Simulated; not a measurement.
# Preparing Cu2O (Pn-3m) as a host crystal, part 2 of 2

Before any defect goes in: Cu2O (Pn-3m) at rest, and how it screens a charge.

Plane-wave PAW DFT, PBEsol; relaxation of the host's cell and atoms; PAW set soft_1 (the session's first sound run).

So far, mean electronic dielectric tensor: step 3 (dielectric tensors of the host) 9.75.

## 5. Self-consistent run

This step: plane-wave PAW DFT, PBEsol; single point of the defect-free supercell, a test of its k-points; PAW set soft_1.

System of this step: Cu2O (Pn-3m). The cell holds 96 atoms: 64 Cu and 32 O. Cell: a = 11.942 Å, b = 11.942 Å, c = 11.942 Å, α = 60.0°, β = 60.0°, γ = 60.0°.

pristine.sampling/input.yaml reads:

```yaml
crystal:
  lattice:
    - [0.0, 8.4442445951, 8.4442445951]
    - [8.4442445951, 0.0, 8.4442445951]
    - [8.4442445951, 8.4442445951, 0.0]
  atoms:
    - { symbol: Cu, position: [0.0625, 0.0625, 0.0625] }
    - { symbol: Cu, position: [0.3125, 0.3125, 0.3125] }
    - { symbol: Cu, position: [0.0625, 0.0625, 0.3125] }
    - { symbol: Cu, position: [0.3125, 0.3125, 0.0625] }
    - { symbol: Cu, position: [0.0625, 0.3125, 0.0625] }
    - { symbol: Cu, position: [0.3125, 0.0625, 0.3125] }
    - { symbol: Cu, position: [0.0625, 0.3125, 0.3125] }
    - { symbol: Cu, position: [0.3125, 0.0625, 0.0625] }
    - { symbol: O, position: [0.0, 0.0, 0.0] }
    - { symbol: O, position: [0.25, 0.25, 0.25] }
    - { symbol: O, position: [0.125, 0.125, 0.125] }
    - { symbol: O, position: [0.375, 0.375, 0.375] }
    - { symbol: Cu, position: [0.0625, 0.0625, 0.5625] }
    - { symbol: Cu, position: [0.3125, 0.3125, 0.8125] }
    - { symbol: Cu, position: [0.0625, 0.0625, 0.8125] }
    - { symbol: Cu, position: [0.3125, 0.3125, 0.5625] }
    - { symbol: Cu, position: [0.0625, 0.3125, 0.5625] }
    - { symbol: Cu, position: [0.3125, 0.0625, 0.8125] }
    - { symbol: Cu, position: [0.0625, 0.3125, 0.8125] }
    - { symbol: Cu, position: [0.3125, 0.0625, 0.5625] }
    - { symbol: O, position: [0.0, 0.0, 0.5] }
    - { symbol: O, position: [0.25, 0.25, 0.75] }
    - { symbol: O, position: [0.125, 0.125, 0.625] }
    - { symbol: O, position: [0.375, 0.375, 0.875] }
    - { symbol: Cu, position: [0.0625, 0.5625, 0.0625] }
    - { symbol: Cu, position: [0.3125, 0.8125, 0.3125] }
    - { symbol: Cu, position: [0.0625, 0.5625, 0.3125] }
    - { symbol: Cu, position: [0.3125, 0.8125, 0.0625] }
    - { symbol: Cu, position: [0.0625, 0.8125, 0.0625] }
    - { symbol: Cu, position: [0.3125, 0.5625, 0.3125] }
[... 60 atom lines left out ...]
    - { symbol: Cu, position: [0.5625, 0.8125, 0.8125] }
    - { symbol: Cu, position: [0.8125, 0.5625, 0.5625] }
    - { symbol: O, position: [0.5, 0.5, 0.5] }
    - { symbol: O, position: [0.75, 0.75, 0.75] }
    - { symbol: O, position: [0.625, 0.625, 0.625] }
    - { symbol: O, position: [0.875, 0.875, 0.875] }
basis:
  ecutwfc: 420
  xc_grid: 2
hamiltonian:
  xc: pbesol
  pseudopotentials: { kind: paw, paw: { folder: soft_1 }, xc_functional: pbe }
kpoints:
  mp_grid: { grid: [1, 1, 1], shift: [0.25, 0.25, 0.25] }
scf:
  occupations: { method: fermi_dirac, width: 0.01 }
  max_iter: 80
```

Started as:

```bash
$ dft run input.yaml --threads 32 --pin off --max-ram 56524MiB --backend cuda --events-out ev --progress --plain --runs-dir out --max-vram 78GiB
```

Numbers of over 12 decimals in the logs are rounded to 6 here.

What it wrote:

```text
[...]
GPU FFT provider: cuFFT
GPU libraries: cuBLAS 13.8.1, cuFFT 12.4.0, cuSOLVER 12.3.2
[...]
Crystal: 96 atoms, lattice volume = 1204.238 Å³
Basis set: ecut = 420 eV, 23505 PW (Γ), exchange–correlation on 160×160×160 points (8 copies of the dense FFT grid, shifted against one another)
Bands: 800, of which v1, the nominal top of the filled ones, is band 704 counted from 1 (703 counted from 0)
Symmetry: 192 space group operations
k-points: 1
[...]
GPU buffer pool allocated for 512000 grid points (all kernels)
[...]
SCF iter   1: F=—  HF=-439587.895896 eV  |F-HF|=—  |Δ(HF+E_count)|=         —  Δρ=8.82e-2  dr2=4.92e1  ethr=3.10e-3  ⟨swp⟩=4.0  Hψ=2343  notcnv=0  defer=2
[...]
SCF iter  10: F=-439583.298599 eV  HF=-439583.298599 eV  |F-HF|=9.63e-8  |Δ(HF+E_count)|=   1.52e-6  Δρ=6.00e-6  dr2=3.80e-7  ethr=7.10e-11  ⟨swp⟩=3.0  Hψ=1511  notcnv=0
SCF 1 converged in 10 iterations: F = -439583.298599 eV  dr2 = 3.80e-7
[...]
SCF converged after 10 iterations
Free energy (F): -439583.298599 eV
[...]
Internal energy: -439583.298599 eV  (E = F + TS)
E sigma→0 (E₀):  -439583.298599 eV
Fermi energy:    11.341732 eV
[...]
```

Elapsed: 1.7 s, on 1 × NVIDIA GB200 with 32 threads of Arm Neoverse V2, shared host; peak memory 1.3 GiB.

Numbers from this step:

```
energy over dense mesh : 0.002902 eV/atom
```

## 6. Defect free supercell relaxed from its symmetric sites

This cell, the one that will hold the defects, is built from the relaxed host. Its coarser k-points can move the atoms a little, so it is relaxed from the symmetric sites, as the reference for the test of stability.

This step: plane-wave PAW DFT, PBEsol; relaxation of the defect-free supercell from its symmetric sites; PAW set soft_1.

pristine.symmetric/input.yaml, as its differences from pristine.sampling/input.yaml of step 5:

```diff
@@ -54 +54,12 @@
   max_iter: 80
+output:
+  forces: true
+relax:
+  f_tol: 0.01
+  max_steps: 60
+  escape_saddle: false
+checkpoint:
+  write: "../pristine.symmetric.run"
+  compress: false
+  write_wavefunctions: false
+  write_every: 100000
```

What it wrote:

```text
[...]
Crystal: 96 atoms, lattice volume = 1204.238 Å³
Basis set: ecut = 420 eV, 23505 PW (Γ), exchange–correlation on 160×160×160 points (8 copies of the dense FFT grid, shifted against one another)
Bands: 845, of which v1, the nominal top of the filled ones, is band 704 counted from 1 (703 counted from 0)
Symmetry: 192 space group operations
k-points: 1
[...]
SCF iter   1: F=—  HF=-439587.897108 eV  |F-HF|=—  |Δ(HF+E_count)|=         —  Δρ=8.82e-2  dr2=4.92e1  ethr=3.10e-3  ⟨swp⟩=4.0  Hψ=2512  notcnv=0  defer=5
[...]
SCF iter   2: F=—  HF=-439583.778339 eV  |F-HF|=—  |Δ(HF+E_count)|=    4.12e0  Δρ=3.24e-2  dr2=7.08e0  ethr=3.10e-3  ⟨swp⟩=2.0  Hψ=1197  notcnv=0  defer=137
[...]
SCF iter   9: F=-439583.298599 eV  HF=-439583.298598 eV  |F-HF|=2.45e-7  |Δ(HF+E_count)|=   3.76e-5  Δρ=1.57e-5  dr2=1.94e-6  ethr=1.78e-10  ⟨swp⟩=3.0  Hψ=2715  notcnv=0
SCF 1 converged in 9 iterations: F = -439583.298599 eV  dr2 = 1.94e-6
[...]
relax step   1: F+E_penalty+E_count = -439583.29859857 eV  Δ(F+E_penalty+E_count) = +0.000e0 eV  max|allowed force component| = 1.034e-2 eV/Å  Δτ_max = 0.0000 Å  (9 SCF iters, dr2 threshold 2.50e-6 eV, accepted)
[...]
iter 1 solved again at ethr=3.18e-9 eV; its pass at ethr=3.10e-3 eV (dr2=4.48e-5 eV) is discarded
[...]
SCF iter   5: F=—  HF=-439583.298749 eV  |F-HF|=—  |Δ(HF+E_count)|=   1.15e-7  Δρ=7.10e-6  dr2=3.29e-7  ethr=7.10e-12  ⟨swp⟩=3.0  Hψ=2257  notcnv=0
[...]
SCF 2 converged in 6 iterations: F = -439583.298748 eV  dr2 = 8.27e-8
relax step   2: F+E_penalty+E_count = -439583.29874849 eV  Δ(F+E_penalty+E_count) = -1.499e-4 eV  max|allowed force component| = 7.432e-3 eV/Å  Δτ_max = 0.0003 Å  (6 SCF iters, accepted)
SCF converged after 6 iterations
[...]
- { symbol: O, position: [-1.0386708945459011e-5, 0.499990, -1.0386708945459011e-5] }
    - { symbol: O, position: [0.249990, 0.749990, 0.249990] }
    - { symbol: O, position: [0.125010, 0.625010, 0.125010] }
    - { symbol: O, position: [0.375010, 0.875010, 0.375010] }
    - { symbol: Cu, position: [0.0625, 0.5625, 0.5625] }
    - { symbol: Cu, position: [0.312500, 0.812500, 0.8125] }
    - { symbol: Cu, position: [0.062500, 0.5625, 0.812500] }
    - { symbol: Cu, position: [0.312500, 0.8125, 0.562500] }
    - { symbol: Cu, position: [0.062500, 0.812500, 0.5625] }
    - { symbol: Cu, position: [0.312500, 0.562500, 0.8125] }
    - { symbol: Cu, position: [0.0625, 0.812500, 0.812500] }
    - { symbol: Cu, position: [0.312500, 0.5625, 0.5625] }
    - { symbol: O, position: [-1.0386708945486767e-5, 0.499990, 0.499990] }
    - { symbol: O, position: [0.249990, 0.749990, 0.749990] }
    - { symbol: O, position: [0.125010, 0.625010, 0.625010] }
    - { symbol: O, position: [0.375010, 0.875010, 0.875010] }
    - { symbol: Cu, position: [0.5625, 0.0625, 0.0625] }
    - { symbol: Cu, position: [0.8125, 0.3125, 0.3125] }
    - { symbol: Cu, position: [0.5625, 0.062500, 0.3125] }
    - { symbol: Cu, position: [0.8125, 0.312500, 0.0625] }
    - { symbol: Cu, position: [0.5625, 0.312500, 0.062500] }
    - { symbol: Cu, position: [0.8125, 0.062500, 0.312500] }
    - { symbol: Cu, position: [0.562500, 0.3125, 0.312500] }
    - { symbol: Cu, position: [0.812500, 0.0625, 0.0625] }
    - { symbol: O, position: [0.499990, -1.0386708945459011e-5, -1.0386708945459011e-5] }
    - { symbol: O, position: [0.749990, 0.249990, 0.249990] }
    - { symbol: O, position: [0.625010, 0.125010, 0.125010] }
    - { symbol: O, position: [0.875010, 0.375010, 0.375010] }
    - { symbol: Cu, position: [0.5625, 0.0625, 0.5625] }
    - { symbol: Cu, position: [0.812500, 0.312500, 0.8125] }
    - { symbol: Cu, position: [0.5625, 0.062500, 0.812500] }
    - { symbol: Cu, position: [0.8125, 0.312500, 0.562500] }
    - { symbol: Cu, position: [0.5625, 0.312500, 0.5625] }
    - { symbol: Cu, position: [0.812500, 0.0625, 0.812500] }
    - { symbol: Cu, position: [0.562500, 0.312500, 0.8125] }
    - { symbol: Cu, position: [0.812500, 0.062500, 0.5625] }
    - { symbol: O, position: [0.499990, -1.0386708945486767e-5, 0.499990] }
    - { symbol: O, position: [0.749990, 0.249990, 0.749990] }
    - { symbol: O, position: [0.625010, 0.125010, 0.625010] }
    - { symbol: O, position: [0.875010, 0.375010, 0.875010] }
    - { symbol: Cu, position: [0.5625, 0.5625, 0.0625] }
    - { symbol: Cu, position: [0.812500, 0.812500, 0.312500] }
    - { symbol: Cu, position: [0.5625, 0.5625, 0.312500] }
    - { symbol: Cu, position: [0.812500, 0.812500, 0.0625] }
    - { symbol: Cu, position: [0.5625, 0.812500, 0.062500] }
    - { symbol: Cu, position: [0.8125, 0.562500, 0.312500] }
    - { symbol: Cu, position: [0.562500, 0.8125, 0.312500] }
    - { symbol: Cu, position: [0.812500, 0.5625, 0.062500] }
    - { symbol: O, position: [0.499990, 0.499990, -1.0386708945486767e-5] }
    - { symbol: O, position: [0.749990, 0.749990, 0.249990] }
    - { symbol: O, position: [0.625010, 0.625010, 0.125010] }
    - { symbol: O, position: [0.875010, 0.875010, 0.375010] }
    - { symbol: Cu, position: [0.5625, 0.5625, 0.5625] }
    - { symbol: Cu, position: [0.812500, 0.812500, 0.812500] }
    - { symbol: Cu, position: [0.5625, 0.5625, 0.812500] }
    - { symbol: Cu, position: [0.812500, 0.812500, 0.562500] }
    - { symbol: Cu, position: [0.5625, 0.812500, 0.562500] }
    - { symbol: Cu, position: [0.812500, 0.562500, 0.812500] }
    - { symbol: Cu, position: [0.562500, 0.812500, 0.812500] }
    - { symbol: Cu, position: [0.812500, 0.5625, 0.562500] }
    - { symbol: O, position: [0.499990, 0.499990, 0.499990] }
    - { symbol: O, position: [0.749990, 0.749990, 0.749990] }
    - { symbol: O, position: [0.625010, 0.625010, 0.625010] }
    - { symbol: O, position: [0.875010, 0.875010, 0.875010] }
```

It took 2.2 s on 1 × NVIDIA GB200 with 32 threads; peak memory 1.4 GiB; 7.1 s of CPU time.

No atom moved by 0.005 Å in the relaxation.

## 7. Defect free supercell relaxed from displaced atoms

This step: plane-wave PAW DFT, PBEsol; relaxation of the defect-free supercell from random displacements, a test of the host's stability; PAW set soft_1.

pristine.rattled/input.yaml, as its differences from pristine.symmetric/input.yaml of step 6:

```diff
@@ -58,6 +58,6 @@
   f_tol: 0.01
-  max_steps: 60
-  escape_saddle: false
+  max_steps: 120
+  random_displacement: { amplitude: 0.08, seed: 7603 }
 checkpoint:
-  write: "../pristine.symmetric.run"
+  write: "../pristine.rattled.run"
   compress: false
```

What it wrote:

```text
[...]
Crystal: 96 atoms, lattice volume = 1204.238 Å³
Basis set: ecut = 420 eV, 23505 PW (Γ), exchange–correlation on 160×160×160 points (8 copies of the dense FFT grid, shifted against one another)
Bands: 845, of which v1, the nominal top of the filled ones, is band 704 counted from 1 (703 counted from 0)
Symmetry: 1 space group operations
k-points: 1
[...]
SCF iter   1: F=—  HF=-439583.657870 eV  |F-HF|=—  |Δ(HF+E_count)|=         —  Δρ=8.92e-2  dr2=5.15e1  ethr=3.10e-3  ⟨swp⟩=4.0  Hψ=2492  notcnv=0  defer=20
[...]
SCF iter   2: F=—  HF=-439579.498638 eV  |F-HF|=—  |Δ(HF+E_count)|=    4.16e0  Δρ=3.23e-2  dr2=7.39e0  ethr=3.10e-3  ⟨swp⟩=3.0  Hψ=1402  notcnv=0  defer=137
[...]
SCF iter  11: F=-439578.901066 eV  HF=-439578.901068 eV  |F-HF|=1.63e-6  |Δ(HF+E_count)|=   1.58e-6  Δρ=8.59e-6  dr2=1.97e-6  ethr=1.78e-10  ⟨swp⟩=2.0  Hψ=2939  notcnv=0
SCF 1 converged in 11 iterations: F = -439578.901066 eV  dr2 = 1.97e-6
[...]
relax step   1: F+E_penalty+E_count = -439578.90106592 eV  Δ(F+E_penalty+E_count) = +0.000e0 eV  max|allowed force component| = 2.789e0 eV/Å  Δτ_max = 0.0000 Å  (11 SCF iters, dr2 threshold 2.50e-6 eV, accepted)
[...]
relax step   2: F+E_penalty+E_count = -439581.21775118 eV  Δ(F+E_penalty+E_count) = -2.317e0 eV  max|allowed force component| = 1.826e0 eV/Å  Δτ_max = 0.0407 Å  (8 SCF iters, dr2 threshold 1.00e-4 eV, accepted)
relax step   3: F+E_penalty+E_count = -439583.29591155 eV  Δ(F+E_penalty+E_count) = -2.078e0 eV  max|allowed force component| = 3.256e-2 eV/Å  Δτ_max = 0.0804 Å  (11 SCF iters, dr2 threshold 1.00e-4 eV, accepted)
relax step   4: F+E_penalty+E_count = -439583.29593381 eV  Δ(F+E_penalty+E_count) = -2.226e-5 eV  max|allowed force component| = 3.298e-2 eV/Å  Δτ_max = 0.0000 Å  (7 SCF iters, accepted)
relax step   5: F+E_penalty+E_count = -439583.29727075 eV  Δ(F+E_penalty+E_count) = -1.337e-3 eV  max|allowed force component| = 1.518e-2 eV/Å  Δτ_max = 0.0039 Å  (11 SCF iters, accepted)
[...]
SCF 6 converged in 12 iterations: F = -439583.298807 eV  dr2 = 6.27e-9
[...]
relax step   6: F+E_penalty+E_count = -439583.29880746 eV  Δ(F+E_penalty+E_count) = -1.537e-3 eV  max|allowed force component| = 6.445e-3 eV/Å  Δτ_max = 0.0112 Å  (12 SCF iters, accepted)
SCF converged after 12 iterations
[...]
- { symbol: Cu, position: [0.312845, 0.811846, 0.562213] }
    - { symbol: Cu, position: [0.062651, 0.812025, 0.562133] }
    - { symbol: Cu, position: [0.312580, 0.561869, 0.812141] }
    - { symbol: Cu, position: [0.062734, 0.811836, 0.812195] }
    - { symbol: Cu, position: [0.312829, 0.561715, 0.562157] }
    - { symbol: O, position: [0.000153, 0.498912, 0.500090] }
    - { symbol: O, position: [0.250190, 0.749309, 0.749675] }
    - { symbol: O, position: [0.125353, 0.624560, 0.624510] }
    - { symbol: O, position: [0.375254, 0.873708, 0.875453] }
    - { symbol: Cu, position: [0.562709, 0.061816, 0.062280] }
    - { symbol: Cu, position: [0.812689, 0.311443, 0.312440] }
    - { symbol: Cu, position: [0.562839, 0.061789, 0.312025] }
    - { symbol: Cu, position: [0.812954, 0.311807, 0.062116] }
    - { symbol: Cu, position: [0.562694, 0.312026, 0.062125] }
    - { symbol: Cu, position: [0.812535, 0.061760, 0.312103] }
    - { symbol: Cu, position: [0.562656, 0.311810, 0.312161] }
    - { symbol: Cu, position: [0.812754, 0.061759, 0.062184] }
    - { symbol: O, position: [0.500139, -0.000996, 4.4685498049062966e-5] }
    - { symbol: O, position: [0.750153, 0.249213, 0.249580] }
    - { symbol: O, position: [0.625281, 0.124573, 0.124571] }
    - { symbol: O, position: [0.875167, 0.373654, 0.375385] }
    - { symbol: Cu, position: [0.562741, 0.061466, 0.562331] }
    - { symbol: Cu, position: [0.812844, 0.311760, 0.812481] }
    - { symbol: Cu, position: [0.562554, 0.061413, 0.812609] }
    - { symbol: Cu, position: [0.812549, 0.311380, 0.562852] }
    - { symbol: Cu, position: [0.562627, 0.311398, 0.562518] }
    - { symbol: Cu, position: [0.812608, 0.061721, 0.812553] }
    - { symbol: Cu, position: [0.562504, 0.311847, 0.812453] }
    - { symbol: Cu, position: [0.812478, 0.061662, 0.562551] }
    - { symbol: O, position: [0.500479, -0.001049, 0.499486] }
    - { symbol: O, position: [0.749987, 0.249164, 0.750313] }
    - { symbol: O, position: [0.625014, 0.123975, 0.625171] }
    - { symbol: O, position: [0.875735, 0.374324, 0.874652] }
    - { symbol: Cu, position: [0.562704, 0.561759, 0.062517] }
    - { symbol: Cu, position: [0.812706, 0.811406, 0.312249] }
    - { symbol: Cu, position: [0.562942, 0.561417, 0.312422] }
    - { symbol: Cu, position: [0.812927, 0.811398, 0.062234] }
    - { symbol: Cu, position: [0.562815, 0.811551, 0.062593] }
    - { symbol: Cu, position: [0.812866, 0.561121, 0.312519] }
    - { symbol: Cu, position: [0.562973, 0.811446, 0.312210] }
    - { symbol: Cu, position: [0.812965, 0.561577, 0.062169] }
    - { symbol: O, position: [0.500081, 0.499472, -0.000190] }
    - { symbol: O, position: [0.750448, 0.748590, 0.249703] }
    - { symbol: O, position: [0.625492, 0.624103, 0.125000] }
    - { symbol: O, position: [0.874912, 0.874304, 0.374770] }
    - { symbol: Cu, position: [0.562717, 0.561421, 0.562433] }
    - { symbol: Cu, position: [0.812718, 0.811756, 0.812222] }
    - { symbol: Cu, position: [0.562605, 0.561864, 0.812349] }
    - { symbol: Cu, position: [0.812578, 0.811775, 0.562231] }
    - { symbol: Cu, position: [0.562820, 0.811513, 0.562170] }
    - { symbol: Cu, position: [0.813016, 0.561765, 0.812104] }
    - { symbol: Cu, position: [0.562723, 0.811456, 0.812574] }
    - { symbol: Cu, position: [0.812685, 0.561479, 0.562559] }
    - { symbol: O, position: [0.500297, 0.498823, 0.499842] }
    - { symbol: O, position: [0.750189, 0.749204, 0.749682] }
    - { symbol: O, position: [0.625216, 0.624074, 0.624887] }
    - { symbol: O, position: [0.875279, 0.874277, 0.874761] }
```

Wall time 7.2 s (1 × NVIDIA GB200 with 32 threads); peak memory 1.4 GiB; 21 s of CPU time.

The steps of the relaxation:

```
step  energy less that of the first step (eV)  largest force component (eV/Å)
   1                                   0.0000                          2.7892
   2                                  -2.3167                          1.8255
   3                                  -4.3948                          0.0326
   4                                  -4.3949                          0.0330
   5                                  -4.3962                          0.0152
   6                                  -4.3977                          0.0064
```

The relaxation ends 46 meV an atom lower than the displaced start, with a largest force component of 0.0064 eV/Å.

## 8. Summary of results

```
primitive cell vectors, lengths                                      : 4.222, 4.222, 4.222 Å
electronic dielectric constant                                       : 9.75
static dielectric constant                                           : 10.68
gap on the k-mesh of the response run (PBEsol)                       : 0.56 eV
supercell relaxed in its symmetry less the displaced and relaxed one : 0.000 eV
energy an atom at one point at (¼, ¼, ¼) less that on the dense mesh : 0.003 eV
```

Step 7: The energy fell by 4.398 eV from the randomly displaced start; against the sites as typed, O22 ends farthest off, by 0.01 Å, once the mean shift is taken out. The displaced cell ends within 0.01 eV of the symmetric one relaxed in its symmetry, so no lower structure shows in this supercell. The k-mesh can miss the band edges, so this gap is an upper bound at this level. All at zero temperature.

[Logs are printed without paths, hosts, clocks, repeated set-up lines and the standing remarks that a program may print on its own settings, such as how far it seeks lower states.]

[Hosts, paths, dates, database ids (printed as entryN), source tags and the programs' standing remarks are cut or masked in the printed files.]

[Runs of the host that timed out are not shown.]

[For some hosts the program warned that the k-mesh of the response run may be too coarse for force constants and the static dielectric constant; such warnings are not always shown.]

[The program warned that the k-mesh of a response run behind this text may be too coarse: force constants, and the static dielectric constant and all else formed from them, are not shown converged.]
